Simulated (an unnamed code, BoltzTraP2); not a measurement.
# Strain and the band edges of HfSeS

Wanted: volume and shear deformation potentials of HfSeS, with elastic constants from the same runs. The cell was relaxed beforehand at this level; its volume lies 10.4 % under that of the starting entry.

Main program and level: unnamed code; DFT PBEsol+D4, scalar-relativistic, plane waves, PAW.

### 1. The starting structure

It takes space group P3m1 (No. 156, trigonal). Conventional cell: a = 3.625 Å, b = 3.625 Å, c = 5.874 Å, α = 90.00°, β = 90.00°, γ = 120.00°. Nearest to Hf lie 3 S at 2.52 Å and 3 Se at 2.65 Å. Se has 3 Hf at 2.65 Å nearest. Nearest to S lie 3 Hf at 2.52 Å. Farther neighbours and most contacts between anions are not listed.

### 2. Tight relaxation

The runs that follow take small differences, which need a base closer to rest than an ordinary relaxation gives.

File input.yaml:

```yaml
crystal:
  lattice:
    - [3.6245334491, -2.826e-07, 0.0]
    - [-1.8122664798, 3.1389381851, 0.0]
    - [0.0, 0.0, 5.8735382693]
  atoms:
    - { symbol: Hf, position: [0.0, 0.0, 0.9872428838] }
    - { symbol: Se, position: [0.3333333333, 0.6666666667, 0.2646622925] }
    - { symbol: S, position: [0.6666666667, 0.3333333333, 0.7480948238] }
kpoints:
  mp_grid: { grid: [12, 12, 6] }
hamiltonian:
  xc: pbesol
  dispersion: d4
scf:
  occupations: { method: fixed }
output:
  forces: true
  stress: true
  eigenvalues: true
relax:
  adjacent_minimum: "off"
  f_tol: 0.001
  max_steps: 60
  cell: { stress_tol: 0.01 }
```

Started as:

```bash
$ dft run input.yaml --threads 2 --pin off --max-ram 5120MiB --backend cpu --events-out ev --progress --plain --runs-dir out
```

Numbers of over 12 decimals in the logs are rounded to 6 here.

The program printed:

```text
Engine: dft, x86_64-unknown-linux-gnu
Pseudopotentials: kind: paw
Pseudopotential: Hf, paw, valence charge 26, recommended cutoff 420 eV (normal), Hf.paw
Pseudopotential: Se, paw, valence charge 16, recommended cutoff 420 eV (normal), Se.paw
Pseudopotential: S, paw, valence charge 6, recommended cutoff 420 eV (normal), S.paw
Functional definition: PBEsol
  exchange = pbesol_x
[...]
F+E_penalty+E_count = -21912.00437888 eV   max|allowed force component| = 1.263e-4 eV/Å   (the final SCF, on the basis selected at the relaxed cell)
  cell:  # Å, volume = 66.8243 Å³
    - [3.624533, -2.8260647839828537e-7, 0.0]
    - [-1.812266, 3.138938, 0.0]
    - [0.0, 0.0, 5.8735382693]
  atoms:
    - { symbol: Hf, position: [0.0, 0.0, 0.987243] }
    - { symbol: Se, position: [0.333333, 0.666667, 0.264662] }
    - { symbol: S, position: [0.666667, 0.333333, 0.748095] }
[key lines of the parts left out:]
SCF converged after 7 iterations
Free energy (F): -21912.004379 eV
Fermi energy:    11.015035 eV
P = ⅓ Tr σ = -0.0010 GPa (-0.010 kbar)
```

It took 13 s on 2 threads of Intel Xeon Platinum 8488C (Sapphire Rapids), shared host; peak memory 0.52 GiB.

Little changed from the start: no atom moved by 0.005 Å and no cell edge by 0.1 %.

This step gave:

* free energy: -21912.0044 eV
* pressure: -9.79e-4 GPa
* energy per atom: -7304.0015 eV
* volume per atom: 22.27 Å³
* VBM k: 0, 0, 0
* CBM k: 0, -0.5, -0.5
* gap on the ground-state mesh: 0.3527 eV
* direct gap on the ground-state mesh: 1.448 eV

### 3. Curvature at the band edges

Central differences along 13 directions give the curvature at each extremum. Two step lengths are used, which the caption names.

input.yaml, the sections that differ from step 2:

```yaml
scf:
  occupations: { method: gaussian, width: 0.01 }
  n_extra_bands: 9
output:
  eigenvalues: true
  eigenstates:
    kpoints:
      - [0.0, -0.5, -0.5]
      - [0.004614899, -0.502307449, -0.5]
      - [0.0, -0.49600338, -0.5]
      - [0.0, -0.5, -0.492521579]
      - [0.003263226, -0.498805576, -0.5]
      - [0.003263227, -0.50445765, -0.5]
      - [0.003263227, -0.501631613, -0.494711958]
      - [0.003263227, -0.501631613, -0.505288042]
      [... 98 more points cut here ...]
checkpoint:
  read: start.run
  write: ck
  compress: false
  write_wavefunctions: false
  write_every: 100000
# crystal, kpoints, hamiltonian: as in step 2
# relax: removed
```

The program printed:

```text
Warning: checkpoint.read: basis.xc_grid differs: saved 2, current 1 (points along each axis for each point of the dense box; where the key is left out runs that use forces, runs that use the stress, dielectric runs by a finite field, finite-displacement phonons, runs of phonons.displacement_patterns under a GGA or a meta-GGA, phonons by method: dfpt, dielectric runs by the response, runs on support functions, runs on [...]
[...]
--- Band table (eV; the first three rows and the last of 100) ---
  k-point 0: bands = [... 20 lower, 7.9435, 10.8977, 11.0150, 11.0150, 12.4865, 12.4865, 12.8678, 15.6307, ... 5 higher]
  k-point 1: bands = [... 20 lower, 7.9575, 10.2903, 10.9584, 10.9584, 12.4727, 12.4727, 13.0550, 15.9385, ... 5 higher]
  k-point 2: bands = [... 20 lower, 7.9864, 9.1860, 10.8490, 10.8490, 12.4446, 12.4446, 13.2087, 16.2487, ... 5 higher]
  k-point 99: bands = [... 20 lower, 6.8314, 8.1416, 8.8101, 8.8294, 13.3349, 13.5789, 13.6725, 16.7543, ... 5 higher]
[key lines of the parts left out:]
SCF converged after 2 iterations
Free energy (F): -21912.004411 eV
Fermi energy:    11.191350 eV
```

Wall time 9.7 s (2 threads); peak memory 0.51 GiB; 19 s of CPU time.

Numbers from this step:

| Property | Result |
| --- | --- |
| gap | 0.3527 eV |
| least direct gap at the extrema | 1.448 eV |

Principal masses from central differences at 0.008 and 0.03 1/Å; none where several bands meet, where no mass tensor could be fitted or where the gap at the point is too small for a parabola. Band extrema:

```
      band  point  k1    k2    k3  valleys in the zone  degeneracy  E - E_VBM (eV)  direct gap there (eV)  m1 (m_e)  m2 (m_e)  m3 (m_e)  DOS mass of one valley (m_e)  conductivity mass (m_e)  non-parabolicity (1/eV)
conduction      L   0  -0.5  -0.5                    3           1          0.3527                  1.448     0.203     0.691       2.8                         0.732                    0.445                        -
   valence      Γ   0     0     0                    1           2               0                  1.472         -         -         -                             -                        -                        -
```

The refined gap is 0.353 eV, within a few meV of the value on the ground-state mesh. Spin–orbit coupling is left out, and with these heavy atoms it can move the edges and change the masses.

### 4. Strained cell: uniform, +0.5 %

Uniform scaling of the cell gives the volume potentials and the stiffness against it.

The cell differs from the one that the last finished run ended in (a 3.625 → 3.643 Å, b 3.625 → 3.643 Å, c 5.874 → 5.903 Å).

File input.yaml:

```yaml
crystal:
  lattice:
    - [3.6426561164, -2.84e-07, 0.0]
    - [-1.8213278122, 3.154632876, 0.0]
    - [0.0, 0.0, 5.9029059606]
  atoms:
    - { symbol: Hf, position: [0.0, 0.0, 0.9872428838] }
    - { symbol: Se, position: [0.3333333333, 0.6666666667, 0.2646622925] }
    - { symbol: S, position: [0.6666666667, 0.3333333333, 0.7480948238] }
kpoints:
  mp_grid: { grid: [9, 9, 6] }
hamiltonian:
  xc: pbesol
  dispersion: d4
scf:
  occupations: { method: gaussian, width: 0.01 }
  n_extra_bands: 7
output:
  forces: true
  stress: true
  eigenvalues: true
  eigenstates:
    kpoints: [[0.5, 0.5, 0.5], [0.0, 0.5, 0.5], [0.5, 0.0, 0.5], [0.0, 0.0, 0.0]]
  write_potential: true
  volumetric_format: npy
relax:
  adjacent_minimum: "off"
  f_tol: 0.002
  max_steps: 30
```

The program printed:

```text
[...]
k-point 61: bands = [... 20 lower, 6.6214, 7.9569, 8.5852, 8.6053, 13.0416, 13.3426, 13.4529, 16.4274, ... 3 higher]
--- Relaxed structure (5 steps of the walk, 4 accepted, 0 SCFs on fresh bases) ---
  F+E_penalty+E_count = -21912.00045493 eV   max|allowed force component| = 6.230e-5 eV/Å
  atoms:
    - { symbol: Hf, position: [0, 0, 0.987201] }
    - { symbol: Se, position: [0.333333, 0.666667, 0.262177] }
    - { symbol: S, position: [0.666667, 0.333333, 0.750622] }
[key lines of the parts left out:]
SCF converged after 5 iterations
Free energy (F): -21912.000455 eV
Fermi energy:    10.970239 eV
P = ⅓ Tr σ = -0.6019 GPa (-6.019 kbar)
```

The job ended after 22 s (2 threads; peak memory 0.49 GiB; 43 s of CPU time).

The steps of the relaxation:

```
step  energy less that of the first step (eV)  largest force component (eV/Å)
   1                                   0.0000                          0.1804
   2                                   0.0065                          0.4147
   3                                  -0.0026                          0.0281
   4                                  -0.0026                          0.0053
   5                                  -0.0026                          0.0001
```

Relaxation step 2 was tried and not accepted.

The run keeps the 6 symmetry operations that it works with, so distortions that break them were not tested.

The atoms that moved most (Å):

```
atom     dx     dy      dz  length
  S3  0.000  0.000   0.015   0.015
 Se2  0.000  0.000  -0.015   0.015
```

The relaxed structure:

```cif
data_structure
_symmetry_space_group_name_H-M 'P 1'
_symmetry_Int_Tables_number 1
_cell_length_a 3.6427
_cell_length_b 3.6427
_cell_length_c 5.9029
_cell_angle_alpha 90.000
_cell_angle_beta 90.000
_cell_angle_gamma 120.000
_cell_volume 67.83
loop_
_atom_site_label
_atom_site_type_symbol
_atom_site_fract_x
_atom_site_fract_y
_atom_site_fract_z
_atom_site_occupancy
Hf1 Hf 0.00000 0.00000 0.98720 1
Se2 Se 0.33333 0.66667 0.26218 1
S3 S 0.66667 0.33333 0.75062 1
```

From the run's Fermi level; bands 1 to 24 are filled. Levels at the listed points:

```
 k1   k2   k3  band 22 (eV)  band 23 (eV)  band 24 (eV)  band 25 (eV)  band 26 (eV)  band 27 (eV)
0.5  0.5  0.5        -3.037        -1.388        -1.329        0.1988         3.288           3.4
  0  0.5  0.5        -3.037        -1.388        -1.329        0.1988         3.288           3.4
0.5    0  0.5        -3.037        -1.388        -1.329        0.1988         3.288           3.4
  0    0    0       -0.3434       -0.2312       -0.2312         1.254         1.254         1.686
```

The pressure is -0.60 GPa.

First to last step the energy falls by 0.003 eV; the largest move, 0.015 Å, is that of S3 and 1 other atom alike.

### 5. Strained cell: uniform, -0.5 %

The opposite sign, so that central differences cancel the even orders.

The cell differs from the one that the last finished run ended in (a 3.643 → 3.606 Å, b 3.643 → 3.606 Å, c 5.903 → 5.844 Å).

input.yaml, as its differences from that of step 4:

```diff
@@ -2,5 +2,5 @@
   lattice:
-    - [3.6426561164, -2.84e-07, 0.0]
-    - [-1.8213278122, 3.154632876, 0.0]
-    - [0.0, 0.0, 5.9029059606]
+    - [3.6064107819, -2.812e-07, 0.0]
+    - [-1.8032051474, 3.1232434942, 0.0]
+    - [0.0, 0.0, 5.844170578]
   atoms:
```

The program printed:

```text
[...]
Crystal: 3 atoms, lattice volume = 65.827 Å³
Basis set: ecut = 420 eV, 1279 PW (Γ), exchange–correlation on 50×50×80 points (8 copies of the dense FFT grid, shifted against one another)
Bands: 31, of which v1, the nominal top of the filled ones, is band 24 counted from 1 (23 counted from 0)
Symmetry: 6 space group operations
[...]
k-point 61: bands = [... 20 lower, 7.0748, 8.3308, 9.0400, 9.0599, 13.6308, 13.8177, 13.8959, 17.0876, ... 3 higher]
--- Relaxed structure (5 steps of the walk, 4 accepted, 0 SCFs on fresh bases) ---
  F+E_penalty+E_count = -21911.99996933 eV   max|allowed force component| = 5.822e-5 eV/Å
  atoms:
    - { symbol: Hf, position: [0, 0, 0.987326] }
    - { symbol: Se, position: [0.333333, 0.666667, 0.267042] }
    - { symbol: S, position: [0.666667, 0.333333, 0.745632] }
[key lines of the parts left out:]
SCF converged after 5 iterations
Free energy (F): -21911.999969 eV
Fermi energy:    11.453329 eV
P = ⅓ Tr σ = 0.7162 GPa (7.162 kbar)
```

The job ended after 21 s (2 threads; peak memory 0.48 GiB).

The steps of the relaxation:

```
step  energy less that of the first step (eV)  largest force component (eV/Å)
   1                                   0.0000                          0.1798
   2                                   0.0042                          0.3588
   3                                  -0.0025                          0.0209
   4                                  -0.0025                          0.0077
   5                                  -0.0025                          0.0001
```

Relaxation step 2 was tried and not accepted.

Forces are held to the 6 operations that the run works with; a distortion that breaks them can't arise in this run.

The atoms that moved most (Å):

```
atom     dx     dy      dz  length
  S3  0.000  0.000  -0.014   0.014
 Se2  0.000  0.000   0.014   0.014
```

Final coordinates:

```cif
data_structure
_symmetry_space_group_name_H-M 'P 1'
_symmetry_Int_Tables_number 1
_cell_length_a 3.6064
_cell_length_b 3.6064
_cell_length_c 5.8442
_cell_angle_alpha 90.000
_cell_angle_beta 90.000
_cell_angle_gamma 120.000
_cell_volume 65.83
loop_
_atom_site_label
_atom_site_type_symbol
_atom_site_fract_x
_atom_site_fract_y
_atom_site_fract_z
_atom_site_occupancy
Hf1 Hf 0.00000 0.00000 0.98733 1
Se2 Se 0.33333 0.66667 0.26704 1
S3 S 0.66667 0.33333 0.74563 1
```

From the run's Fermi level; bands 1 to 24 are filled. Levels at the listed points:

```
 k1   k2   k3  band 22 (eV)  band 23 (eV)  band 24 (eV)  band 25 (eV)  band 26 (eV)  band 27 (eV)
0.5  0.5  0.5        -3.111        -1.351        -1.249        0.1157         3.428         3.588
  0  0.5  0.5        -3.111        -1.351        -1.249        0.1157         3.428         3.588
0.5    0  0.5        -3.111        -1.351        -1.249        0.1157         3.428         3.588
  0    0    0       -0.2764       -0.1552       -0.1552         1.298         1.298         1.627
```

The pressure is 0.72 GPa.

### 6. Strained cell: along x, +0.5 %

A stretch along x gives the potentials and stresses for that axis.

The cell differs from the one that the last finished run ended in (a 3.606 → 3.643 Å, b 3.606 → 3.629 Å, c 5.844 → 5.874 Å).

input.yaml, as its differences from that of step 5:

```diff
@@ -2,5 +2,5 @@
   lattice:
-    - [3.6064107819, -2.812e-07, 0.0]
-    - [-1.8032051474, 3.1232434942, 0.0]
-    - [0.0, 0.0, 5.844170578]
+    - [3.6426561164, -2.826e-07, 0.0]
+    - [-1.8213278122, 3.1389381851, 0.0]
+    - [0.0, 0.0, 5.8735382693]
   atoms:
```

The program printed:

```text
[...]
k-point 139: bands = [... 20 lower, 7.8279, 8.4983, 8.6430, 9.3553, 12.7471, 13.0450, 14.4585, 15.7184, ... 3 higher]
--- Relaxed structure (5 steps of the walk, 4 accepted, 0 SCFs on fresh bases) ---
  F+E_penalty+E_count = -21912.00168471 eV   max|allowed force component| = 5.993e-5 eV/Å
  atoms:
    - { symbol: Hf, position: [7.655334698328013e-5, 0.000153107, 0.987208] }
    - { symbol: Se, position: [0.333690, 0.667381, 0.263973] }
    - { symbol: S, position: [0.666233, 0.332466, 0.748819] }
[key lines of the parts left out:]
SCF converged after 4 iterations
Free energy (F): -21912.001685 eV
Fermi energy:    11.137634 eV
P = ⅓ Tr σ = -0.2436 GPa (-2.436 kbar)
```

The job ended after 45 s (2 threads; peak memory 0.6 GiB; 89 s of CPU time).

Step by step:

```
step  energy less that of the first step (eV)  largest force component (eV/Å)
   1                                   0.0000                          0.0505
   2                                   0.0004                          0.1103
   3                                  -0.0003                          0.0074
   4                                  -0.0003                          0.0024
   5                                  -0.0003                          0.0001
```

Relaxation step 2 was tried and not accepted.

The run keeps the 2 symmetry operations that it works with, so distortions that break them were not tested.

Final coordinates:

```cif
data_structure
_symmetry_space_group_name_H-M 'P 1'
_symmetry_Int_Tables_number 1
_cell_length_a 3.6427
_cell_length_b 3.6291
_cell_length_c 5.8735
_cell_angle_alpha 90.000
_cell_angle_beta 90.000
_cell_angle_gamma 120.124
_cell_volume 67.16
loop_
_atom_site_label
_atom_site_type_symbol
_atom_site_fract_x
_atom_site_fract_y
_atom_site_fract_z
_atom_site_occupancy
Hf1 Hf 0.00008 0.00015 0.98721 1
Se2 Se 0.33369 0.66738 0.26397 1
S3 S 0.66623 0.33247 0.74882 1
```

From the run's Fermi level; bands 1 to 24 are filled. Levels at the listed points:

```
 k1   k2   k3  band 22 (eV)  band 23 (eV)  band 24 (eV)  band 25 (eV)  band 26 (eV)  band 27 (eV)
0.5  0.5  0.5        -3.059        -1.378          -1.3        0.1677         3.303         3.442
  0  0.5  0.5         -3.06         -1.37        -1.341        0.1823         3.324         3.451
0.5    0  0.5        -3.059        -1.378          -1.3        0.1677         3.303         3.442
  0    0    0       -0.3159       -0.2354        -0.202         1.237          1.28         1.669
```

First to last step the energy falls by 0.000 eV; the largest move, 0.005 Å, is that of S3.

### 7. Strained cell: along x, -0.5 %

The opposite sign, so that central differences cancel the even orders.

The cell differs from the one that the last finished run ended in (a 3.643 → 3.606 Å, b 3.629 → 3.620 Å, γ 120.1 → 119.9°).

input.yaml, as its differences from that of step 6:

```diff
@@ -2,4 +2,4 @@
   lattice:
-    - [3.6426561164, -2.826e-07, 0.0]
-    - [-1.8213278122, 3.1389381851, 0.0]
+    - [3.6064107819, -2.826e-07, 0.0]
+    - [-1.8032051474, 3.1389381851, 0.0]
     - [0.0, 0.0, 5.8735382693]
```

The program printed:

```text
[...]
Crystal: 3 atoms, lattice volume = 66.490 Å³
Basis set: ecut = 420 eV, 1299 PW (Γ), exchange–correlation on 50×50×80 points (8 copies of the dense FFT grid, shifted against one another)
Bands: 31, of which v1, the nominal top of the filled ones, is band 24 counted from 1 (23 counted from 0)
Symmetry: 2 space group operations
[...]
k-point 139: bands = [... 20 lower, 7.9818, 8.6577, 8.7861, 9.4864, 12.8900, 13.1788, 14.7605, 15.8813, ... 3 higher]
--- Relaxed structure (4 steps of the walk, 3 accepted, 0 SCFs on fresh bases) ---
  F+E_penalty+E_count = -21912.00145635 eV   max|allowed force component| = 1.089e-3 eV/Å
  atoms:
    - { symbol: Hf, position: [-4.335189327445339e-5, -8.670378654890675e-5, 0.987316] }
    - { symbol: Se, position: [0.332954, 0.665908, 0.265256] }
    - { symbol: S, position: [0.667089, 0.334179, 0.747428] }
[key lines of the parts left out:]
SCF converged after 5 iterations
Free energy (F): -21912.001456 eV
Fermi energy:    11.291626 eV
P = ⅓ Tr σ = 0.3163 GPa (3.163 kbar)
```

Run time: 36 s. Hardware: 2 threads; peak memory 0.59 GiB; 71 s of CPU time.

Hardly anything moved in the relaxation; the energy changed by under 0.2 meV an atom.

From the run's Fermi level; bands 1 to 24 are filled. Levels at the listed points:

```
 k1   k2   k3  band 22 (eV)  band 23 (eV)  band 24 (eV)  band 25 (eV)  band 26 (eV)  band 27 (eV)
0.5  0.5  0.5        -3.097        -1.372        -1.288        0.1378         3.387         3.552
  0  0.5  0.5        -3.098        -1.381        -1.246        0.1228         3.381         3.526
0.5    0  0.5        -3.097        -1.372        -1.288        0.1378         3.387         3.552
  0    0    0       -0.3156       -0.1954       -0.1606         1.261         1.305         1.636
```

(Continued in part 2 of 2.)

[Launcher and loader lines and one remark on files are left out of these logs.]

[Logs are printed without paths, hosts, clocks, repeated set-up lines and the standing remarks that a program may print on its own settings, such as how far it seeks lower states.]

[Hosts, paths, dates, database ids (printed as entryN), source tags and the programs' standing remarks are cut or masked in the printed files.]
